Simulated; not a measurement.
## One crystal, many levels of theory: Sb2Se3 (Antimonselite)

Wanted: a ladder of band gaps for Sb2Se3 (Antimonselite), cheapest first.

Main program and level: unnamed code; density functionals, hybrids and G0W0, plane waves, PAW.

**What was measured.**

- Gap 1.294 eV: optical absorption edge, E perpendicular to c; optical absorption; 11 K; bulk crystal (single crystal, 113 um thick) (“Excitonic and electronic transitions in Me–Sb2Se3 structures”, 2020, pmc:7372245).

- Gap 1.442 eV: direct gap from B exciton series (n=1 position plus binding energy), E perpendicular to c; exciton absorption; 11 K; bulk crystal (thin cleaved single crystal) (“Excitonic and electronic transitions in Me–Sb2Se3 structures”, 2020, pmc:7372245).

- Gap 1.34 eV: direct optical gap from Tauc plot, stoichiometric film; optical transmittance; 300 K; film (“A Novel Thermochemical Metal Halide Treatment for High-Performance Sb2Se3 Photocathodes”, 2020, pmc:7824267).

- Gap 1.191 eV: optical absorption edge, E parallel to c; optical absorption; 300 K; bulk crystal (single crystal, 113 um thick) (“Excitonic and electronic transitions in Me–Sb2Se3 structures”, 2020, pmc:7372245).

- Gap 1.22 eV: optical absorption edge, E perpendicular to c; optical absorption; 300 K; bulk crystal (single crystal, 113 um thick) (“Excitonic and electronic transitions in Me–Sb2Se3 structures”, 2020, pmc:7372245).

This is a selection; 1 further report is not listed.

Most raw output is cut from this account.

In doubt: masses and optical values from hybrid runs of this build are listed as unsure (step 11), which bears on the screening that GW takes from such a start.

### Step 1. The structure

It takes space group Pnma (No. 62, orthorhombic). The conventional cell has a = 11.770 Å, b = 3.962 Å, c = 11.620 Å, α = 90.00°, β = 90.00°, γ = 90.00°. Sb has 6 Se at 2.66 to 3.26 Å nearest. Sb has 5 Se at 2.58 to 2.98 Å nearest. Se has 5 Sb at 2.58 to 3.22 Å nearest. Nearest to Se lie 3 Sb at 2.66 to 3.26 Å. Se has 3 Sb at 2.66 to 2.78 Å nearest. Farther neighbours and most contacts between anions are not listed.

The cell and positions come from the Crystallography Open Database and are kept as given unless a step says otherwise. Spin-orbit coupling is left out unless a step names it. The default PAW set here is soft_2. Its files were made with PBE.

### Step 2. LDA on the 2×6×2 mesh

This step: DFT, LDA, plane waves, PAW.

input.yaml reads:

```yaml
crystal:
  lattice:
    - [11.77, 0.0, 0.0]
    - [0.0, 3.962, 0.0]
    - [0.0, 0.0, 11.62]
  atoms:
    - { symbol: Sb, position: [0.0305, 0.25, 0.328] }
    - { symbol: Sb, position: [0.9695, 0.75, 0.672] }
    - { symbol: Sb, position: [0.4695, 0.75, 0.828] }
    - { symbol: Sb, position: [0.5305, 0.25, 0.172] }
    - { symbol: Sb, position: [0.1478, 0.75, 0.0397] }
    - { symbol: Sb, position: [0.8522, 0.25, 0.9603] }
    - { symbol: Sb, position: [0.3522, 0.25, 0.5397] }
    - { symbol: Sb, position: [0.6478, 0.75, 0.4603] }
    - { symbol: Se, position: [0.0534, 0.25, 0.8732] }
    - { symbol: Se, position: [0.9466, 0.75, 0.1268] }
    - { symbol: Se, position: [0.4466, 0.75, 0.3732] }
    - { symbol: Se, position: [0.5534, 0.25, 0.6268] }
    - { symbol: Se, position: [0.1302, 0.75, 0.4434] }
    - { symbol: Se, position: [0.8698, 0.25, 0.5566] }
    - { symbol: Se, position: [0.3698, 0.25, 0.9434] }
    - { symbol: Se, position: [0.6302, 0.75, 0.0566] }
    - { symbol: Se, position: [0.2132, 0.25, 0.1935] }
    - { symbol: Se, position: [0.7868, 0.75, 0.8065] }
    - { symbol: Se, position: [0.2868, 0.75, 0.6935] }
    - { symbol: Se, position: [0.7132, 0.25, 0.3065] }
kpoints:
  mp_grid: { grid: [2, 6, 2] }
  band_path:
    path:
      - [0.0, 0.0, 0.0]
      - [0.5, 0.0, 0.0]
      - [0.5, 0.5, 0.0]
      - [0.0, 0.5, 0.0]
      - [0.0, 0.0, 0.5]
      - [0.5, 0.0, 0.5]
      - [0.5, 0.5, 0.5]
      - [0.0, 0.5, 0.5]
      - [0.0, 0.0, 0.25]
    npoints: 1
hamiltonian:
  xc: lda
scf:
  occupations: { method: fixed }
  n_extra_bands: 10
output:
  eigenvalues: true
  forces: true
  stress: true
```

The run is started by

```bash
dft run input.yaml --threads 32 --pin off --max-ram 82944MiB --backend cuda --events-out ev --progress --plain --runs-dir out --devices 1 --max-vram 78GiB
```

Elapsed: 1.7 s, on 1 × NVIDIA GB200 (shared by 2 runs) with 32 threads of Arm Neoverse V2, shared host; peak memory 1.3 GiB; 8.7 s of CPU time.

This step gave:

```yaml
pressure: -0.9713 GPa
gap: 0.8715 eV
valence_top_at: k = (0.000, 0.000, 0.250)
conduction_bottom_at: k = (0.000, 0.000, 0.250)
least_direct_gap: 0.8715 eV
```

The gap is direct, at (0.000, 0.000, 0.250).

### Step 3. PBEsol on the 2×6×2 mesh

This step: DFT, PBEsol, plane waves, PAW.

Edit input.yaml of step 2 so:

```diff
@@ -41,3 +41,3 @@
 hamiltonian:
-  xc: lda
+  xc: pbesol
 scf:
```

Elapsed: 1.7 s, on 1 × NVIDIA GB200 (shared by 2 runs) with 32 threads; peak memory 1.3 GiB; 9 s of CPU time.

This step gave:

- pressure: 0.4553 GPa
- gap: 0.9097 eV
- valence top at: k = (0.000, 0.000, 0.250)
- conduction bottom at: k = (0.000, 0.000, 0.250)
- least direct gap: 0.9097 eV

The gap stands +0.04 eV against LDA.

### Step 4. PBE on the 2×6×2 mesh

This step: DFT, PBE, plane waves, PAW.

Edit input.yaml of step 3 so:

```diff
@@ -30,16 +30,11 @@
     path:
-      - [0.0, 0.0, 0.0]
-      - [0.5, 0.0, 0.0]
-      - [0.5, 0.5, 0.0]
-      - [0.0, 0.5, 0.0]
-      - [0.0, 0.0, 0.5]
-      - [0.5, 0.0, 0.5]
-      - [0.5, 0.5, 0.5]
-      - [0.0, 0.5, 0.5]
-      - [0.0, 0.0, 0.25]
-    npoints: 1
+      - [[0.0, 0.0, 0.0], [0.5, 0.0, 0.0], [0.5, 0.5, 0.0], [0.0, 0.5, 0.0], [0.0, 0.0, 0.0], [0.0, 0.0, 0.5], [0.5, 0.0, 0.5], [0.5, 0.5, 0.5], [0.0, 0.5, 0.5], [0.0, 0.0, 0.5]]
+      - [[0.5, 0.0, 0.0], [0.5, 0.0, 0.5]]
+      - [[0.0, 0.5, 0.0], [0.0, 0.5, 0.5]]
+      - [[0.5, 0.5, 0.0], [0.5, 0.5, 0.5]]
+    npoints: 6
 hamiltonian:
-  xc: pbesol
+  xc: pbe
 scf:
-  occupations: { method: fixed }
+  occupations: { method: fermi_dirac, width: 0.02 }
   n_extra_bands: 10
```

The job ended after 2.7 s (1 × NVIDIA GB200 (shared by 2 runs) with 32 threads; peak memory 1.4 GiB).

Numbers from this step:

| Quantity | Value |
| --- | --- |
| pressure | 3.333 GPa |
| gap | 0.9747 eV |
| valence top at | k = (0.000, 0.000, 0.250) |
| conduction bottom at | k = (0.000, 0.000, 0.250) |
| least direct gap | 0.9747 eV |

The gap stands +0.10 eV against LDA.

### Step 5. PBE+SOC on the 2×6×2 mesh

The many-body steps leave out spin-orbit coupling, so its effect is taken from a two-component run, with twice the bands.

This step: DFT, PBE with spin-orbit coupling, plane waves, PAW.

Edit input.yaml of step 4 so:

```diff
@@ -30,7 +30,12 @@
     path:
-      - [[0.0, 0.0, 0.0], [0.5, 0.0, 0.0], [0.5, 0.5, 0.0], [0.0, 0.5, 0.0], [0.0, 0.0, 0.0], [0.0, 0.0, 0.5], [0.5, 0.0, 0.5], [0.5, 0.5, 0.5], [0.0, 0.5, 0.5], [0.0, 0.0, 0.5]]
-      - [[0.5, 0.0, 0.0], [0.5, 0.0, 0.5]]
-      - [[0.0, 0.5, 0.0], [0.0, 0.5, 0.5]]
-      - [[0.5, 0.5, 0.0], [0.5, 0.5, 0.5]]
-    npoints: 6
+      - [0.0, 0.0, 0.0]
+      - [0.5, 0.0, 0.0]
+      - [0.5, 0.5, 0.0]
+      - [0.0, 0.5, 0.0]
+      - [0.0, 0.0, 0.5]
+      - [0.5, 0.0, 0.5]
+      - [0.5, 0.5, 0.5]
+      - [0.0, 0.5, 0.5]
+      - [0.0, 0.0, 0.25]
+    npoints: 1
 hamiltonian:
@@ -39,3 +44,6 @@
   occupations: { method: fermi_dirac, width: 0.02 }
-  n_extra_bands: 10
+  n_extra_bands: 20
+magnetization:
+  noncollinear: true
+  spin_orbit: true
 output:
```

It took 5.1 s on 1 × NVIDIA GB200 (shared by 2 runs) with 32 threads; peak memory 3 GiB.

This step gave:

| Quantity | Value |
| --- | --- |
| pressure | 3.381 GPa |
| gap | 0.8802 eV |
| valence top at | k = (0.000, 0.000, 0.250) |
| conduction bottom at | k = (0.000, 0.000, 0.250) |
| least direct gap | 0.8802 eV |

The gap stands −0.09 eV against PBE.

### Step 6. r2SCAN on the 2×6×2 mesh

The meta-GGA depends on the orbitals through the kinetic-energy density, which usually opens the gap somewhat.

This step: DFT, r2SCAN, plane waves, PAW.

Edit input.yaml of step 5 so:

```diff
@@ -41,9 +41,6 @@
 hamiltonian:
-  xc: pbe
+  xc: r2scan
 scf:
-  occupations: { method: fermi_dirac, width: 0.02 }
-  n_extra_bands: 20
-magnetization:
-  noncollinear: true
-  spin_orbit: true
+  occupations: { method: fixed }
+  n_extra_bands: 10
 output:
```

It took 2.2 s on 1 × NVIDIA GB200 (shared by 2 runs) with 32 threads; peak memory 1.8 GiB.

Numbers from this step:

| Quantity | Value |
| --- | --- |
| pressure | 2.153 GPa |
| gap | 1.226 eV |
| valence top at | k = (0.000, 0.000, 0.250) |
| conduction bottom at | k = (0.000, 0.000, 0.250) |
| least direct gap | 1.226 eV |

The gap stands +0.35 eV against LDA.

### Step 7. HSE06 on the 2×4×2 mesh

HSE06 mixes in a quarter of exact exchange at short range. Exchange couples all pairs of k points, which makes a full band path dear, so levels are read on the mesh and at chosen points.

This step: DFT, HSE06, plane waves, PAW.

Edit input.yaml of step 6 so:

```diff
@@ -27,3 +27,3 @@
 kpoints:
-  mp_grid: { grid: [2, 6, 2] }
+  mp_grid: { grid: [2, 4, 2] }
   band_path:
@@ -41,3 +41,3 @@
 hamiltonian:
-  xc: r2scan
+  xc: hse06
 scf:
@@ -47,3 +47 @@
   eigenvalues: true
-  forces: true
-  stress: true
```

It took 29 s on 1 × NVIDIA GB200 (shared by 2 runs) with 32 threads; peak memory 4.3 GiB; 8.5 min of CPU time.

This step gave:

- gap: 1.492 eV
- valence top at: Γ
- conduction bottom at: k = (0.000, 0.000, 0.250)
- least direct gap: 1.497 eV

The gap stands +0.62 eV against LDA, and the valence top moves to Γ.

### Step 8. PBE0 on the 2×4×2 mesh

PBE0 keeps its quarter of exact exchange at all distances, which suits crystals with ε∞ near 4 best.

This step: DFT, PBE0, plane waves, PAW.

Edit input.yaml of step 7 so:

```diff
@@ -41,3 +41,3 @@
 hamiltonian:
-  xc: hse06
+  xc: pbe0
 scf:
```

Run time: 35 s. Hardware: 1 × NVIDIA GB200 (shared by 2 runs) with 32 threads; peak memory 4.2 GiB.

Numbers from this step:

| Property | Result |
| --- | --- |
| gap | 2.043 eV |
| valence top at | k = (0.000, 0.000, 0.250) |
| conduction bottom at | k = (0.000, 0.000, 0.250) |
| least direct gap | 2.043 eV |

The gap stands +1.17 eV against LDA.

### Step 9. DDH-PBE0 on the 2×4×2 mesh

Here the share of exact exchange is set once to one over ε∞ of the semilocal ground state, the screening that GW applies at long range.

This step: DFT, dielectric-dependent PBE0 (fraction 1/eps_inf of PBE), plane waves, PAW.

Edit input.yaml of step 8 so:

```diff
@@ -26,2 +26,3 @@
     - { symbol: Se, position: [0.7132, 0.25, 0.3065] }
+  host: atoms
 kpoints:
@@ -41,3 +42,6 @@
 hamiltonian:
-  xc: pbe0
+  xc:
+    exchange: pbe
+    correlation: pbe
+    exx: { coeff: inverse_dielectric }
 scf:
```

The job ended after 63 s (1 × NVIDIA GB200 (shared by 2 runs) with 32 threads; peak memory 20 GiB).

This step gave:

```yaml
gap: 1.204 eV
valence_top_at: k = (0.000, 0.000, 0.250)
conduction_bottom_at: k = (0.000, 0.000, 0.250)
least_direct_gap: 1.204 eV
exact_exchange_fraction: 0.05706
```

The gap stands +0.33 eV against LDA; the share of exchange is 0.057, one over an ε∞ of 17.5.

### Step 10. G0W0@PBE, 2×4×2 mesh, 1419 empty bands, screening to 110 eV

G0W0 replaces the xc potential by the self-energy, built once from these orbitals. Only a window of levels is corrected, while the sums run over the empty bands that the input names.

This step: G0W0 on PBE, plane waves, PAW.

Edit input.yaml of step 9 so:

```diff
@@ -26,26 +26,13 @@
     - { symbol: Se, position: [0.7132, 0.25, 0.3065] }
-  host: atoms
 kpoints:
   mp_grid: { grid: [2, 4, 2] }
-  band_path:
-    path:
-      - [0.0, 0.0, 0.0]
-      - [0.5, 0.0, 0.0]
-      - [0.5, 0.5, 0.0]
-      - [0.0, 0.5, 0.0]
-      - [0.0, 0.0, 0.5]
-      - [0.5, 0.0, 0.5]
-      - [0.5, 0.5, 0.5]
-      - [0.0, 0.5, 0.5]
-      - [0.0, 0.0, 0.25]
-    npoints: 1
 hamiltonian:
-  xc:
-    exchange: pbe
-    correlation: pbe
-    exx: { coeff: inverse_dielectric }
+  xc: pbe
 scf:
   occupations: { method: fixed }
-  n_extra_bands: 10
-output:
-  eigenvalues: true
+gw:
+  n_empty_bands: 1419
+  ecut_chi: 110.0
+  qp_bands: [v2, c2]
+  qp_kpoints: band_edges
+  screening: { model: contour_deformation }
```

The job ended after 1.9 min (1 × NVIDIA GB200 (shared by 2 runs) with 32 threads; peak memory 8.8 GiB).

Numbers from this step:

```yaml
bands_summed: 1575
rpa_eps_infinity_on_this_mesh_eigenvalues: 11.72, 17.69, 18.45
plane_waves_in_the_screening_matrix: 1449
g0w0_gap_on_the_mesh: 1.371 eV
k_of_the_valence_top: 0, 0, 0
k_of_the_conduction_bottom: 0, 0, -0.5
starting_gap_on_the_mesh: 1.029 eV
least_direct_g0w0_gap_on_the_computed_points: 1.431 eV
```

The gap on the mesh goes from 1.03 eV to 1.37 eV, a correction of +0.34 eV, though a band edge has moved to another state.

### Step 11. G0W0@HSE06, 2×4×2 mesh, 659 empty bands, screening to 66 eV

The same correction from a different start measures what one shot leaves open. Bands and cutoff are not those of the step before, so part of the change comes from them.

This step: G0W0 on HSE06, plane waves, PAW.

Edit input.yaml of step 10 so:

```diff
@@ -29,3 +29,3 @@
 hamiltonian:
-  xc: pbe
+  xc: hse06
 scf:
@@ -33,4 +33,4 @@
 gw:
-  n_empty_bands: 1419
-  ecut_chi: 110.0
+  n_empty_bands: 659
+  ecut_chi: 66
   qp_bands: [v2, c2]
```

Elapsed: 2.5 min, on 1 × NVIDIA GB200 (shared by 2 runs) with 32 threads; peak memory 6.9 GiB; 10 min of CPU time.

Numbers from this step:

```yaml
bands_summed: 815
rpa_eps_infinity_on_this_mesh_eigenvalues: 8.661, 12.88, 13.25
plane_waves_in_the_screening_matrix: 665
g0w0_gap_on_the_mesh: 1.489 eV
k_of_the_valence_top: 0, 0, 0
k_of_the_conduction_bottom: 0, 0, -0.5
starting_gap_on_the_mesh: 1.506 eV
least_direct_g0w0_gap_on_the_computed_points: 1.533 eV
```

Against the run with 2×4×2 mesh, 1419 empty bands, screening to 110 eV on PBE, the gap moves by +0.12 eV, while the start moved by +0.48 eV.

### Step 12. G0W0@PBEsol, 2×4×2 mesh, 659 empty bands, screening to 66 eV

This step: G0W0 on PBEsol, plane waves, PAW.

Edit input.yaml of step 11 so:

```diff
@@ -29,3 +29,3 @@
 hamiltonian:
-  xc: hse06
+  xc: pbesol
 scf:
```

Elapsed: 46 s, on 1 × NVIDIA GB200 (shared by 2 runs) with 32 threads; peak memory 4.6 GiB.

Numbers from this step:

```yaml
bands_summed: 815
rpa_eps_infinity_on_this_mesh_eigenvalues: 12.38, 18.61, 19.39
plane_waves_in_the_screening_matrix: 665
g0w0_gap_on_the_mesh: 1.302 eV
k_of_the_valence_top: 0, 0, 0
k_of_the_conduction_bottom: 0, 0, -0.5
starting_gap_on_the_mesh: 0.9759 eV
least_direct_g0w0_gap_on_the_computed_points: 1.358 eV
```

Against the run with 2×4×2 mesh, 659 empty bands, screening to 66 eV on HSE06, the gap moves by −0.19 eV, while the start moved by −0.53 eV.

### Step 13. All levels together

Times are wall times on 1 × NVIDIA GB200 (shared by 2 runs) with 32 threads of Arm Neoverse V2, shared host, good to a factor of about two. G0W0 rows are gaps on the mesh, lowered by the amount that the mesh misses the start's edges, a rough step that assumes the same correction there, and left as they are where G0W0 moved an edge. Each GW time includes its own self-consistent start, and the row with a band path holds that path's cost.

| level | mesh | empty bands, cutoff | gap (eV) | least direct gap (eV) | time |
| --- | --- | --- | --- | --- | --- |
| LDA | 2×6×2 | - | 0.87 | 0.87 | 1.7 s |
| PBEsol | 2×6×2 | - | 0.91 | 0.91 | 1.7 s |
| PBE | 2×6×2 | - | 0.97 | 0.97 | 2.7 s |
| PBE+SOC | 2×6×2 | - | 0.88 | 0.88 | 5.1 s |
| r2SCAN | 2×6×2 | - | 1.23 | 1.23 | 2.2 s |
| HSE06 | 2×4×2 | - | 1.49 | 1.50 | 29 s |
| PBE0 | 2×4×2 | - | 2.04 | 2.04 | 35 s |
| DDH-PBE0 | 2×4×2 | - | 1.20 | 1.20 | 63 s |
| G0W0@PBE | 2×4×2 | 1419, 110 eV | 1.37 | - | 1.9 min |
| G0W0@HSE06 | 2×4×2 | 659, 66 eV | 1.48 | - | 2.5 min |
| G0W0@PBEsol | 2×4×2 | 659, 66 eV | 1.30 | - | 46 s |

### Step 14. Summary of results

```yaml
lda: 0.87 eV
pbesol: 0.91 eV
pbe: 0.97 eV
pbe_soc: 0.88 eV
r2scan: 1.23 eV
hse06: 1.49 eV
pbe0: 2.04 eV
ddh_pbe0: 1.20 eV
g0w0_pbe: 1.37 eV (1575 bands)
g0w0_hse06: 1.48 eV (815 bands)
g0w0_pbesol: 1.30 eV (815 bands)
how_g0w0_is_read: gap on the mesh, lowered by the amount that the mesh misses the start's edges, a rough step that assumes the same correction there
known_limits: not at the basis limit; no spin-orbit coupling; coarse k mesh
```

**Reading.** The lowest rung within 0.25 eV of the measured gap is r2SCAN (1.13 eV with the spin-orbit change added). Of the functionals, HSE06 lies nearest G0W0@PBE (+0.12 eV), at 0.25 times its time; r2SCAN is about as near. The G0W0 values span 0.17 eV over their starting points, which themselves span 0.52 eV. The dielectric-dependent hybrid takes 0.06 of exact exchange, less than PBE0's quarter, as one over ε∞ = 17.5. PBE0 lies 0.55 eV above HSE06, from the long-range exchange that HSE06 screens away. Spin-orbit coupling changes the PBE gap by −0.09 eV; only rows marked SOC hold it. G0W0 puts an edge on another state, which the coupling can shift by another amount. The G0W0 rows differ in bands and cutoff, so their differences hold a basis part of either sign. Against experiment, by G0W0@PBE: the gap of 1.37 eV lies +0.08 eV from the measured 1.294 eV (optical, 11 K, 2020); the gap of 1.37 eV lies +0.18 eV from the measured 1.191 eV (optical, 300 K, 2020); the gap of 1.37 eV lies +0.15 eV from the measured 1.22 eV (optical, 300 K, 2020). An exciton line or allowed optical edge lies below the quasiparticle gap by the binding energy; a forbidden edge can push the onset above it. Against 1.29 eV, the median of the reports other than exciton lines (an optical edge can lie above the fundamental gap where that is forbidden), the errors run, with the spin-orbit change of −0.09 eV added to the rows that lack it: G0W0@PBE −0.02, G0W0@HSE06 +0.09, G0W0@PBEsol −0.09, HSE06 +0.10, r2SCAN −0.16, DDH-PBE0 −0.18, PBE −0.41, PBE+SOC −0.41, PBEsol −0.48, LDA −0.52, PBE0 +0.65 eV. The calculation has static nuclei and no excitons; a measured gap holds zero-point and thermal motion, which mostly lowers it. Bands and cutoff are finite, so the gap is not at the basis limit. The miss can reach some tenths of an eV and take either sign; the mesh is an error of its own. The 2×4×2 mesh is coarse for this cell (its supercell is 16 Å along the shortest edge). The RPA ε∞ on it, from the PBE start, is 11.72, 17.69 and 18.45; such meshes misread the long-range screening, most where the gap is narrow.

[Paths, hosts, dates, memory and timing lines, banners, echoed tables and standing remarks are left out of the program output.]

[Logs are printed without paths, hosts, clocks, repeated set-up lines and the standing remarks that a program may print on its own settings, such as how far it seeks lower states.]

[Runs of the session that timed out or met a known fault of the program may be left out.]

[Cells called generated may have been cut or substituted from an entry of the Crystallography Open Database or the Materials Project.]

[Hosts, paths, dates, database ids (printed as entryN), source tags and the programs' standing remarks are cut or masked in the printed files.]
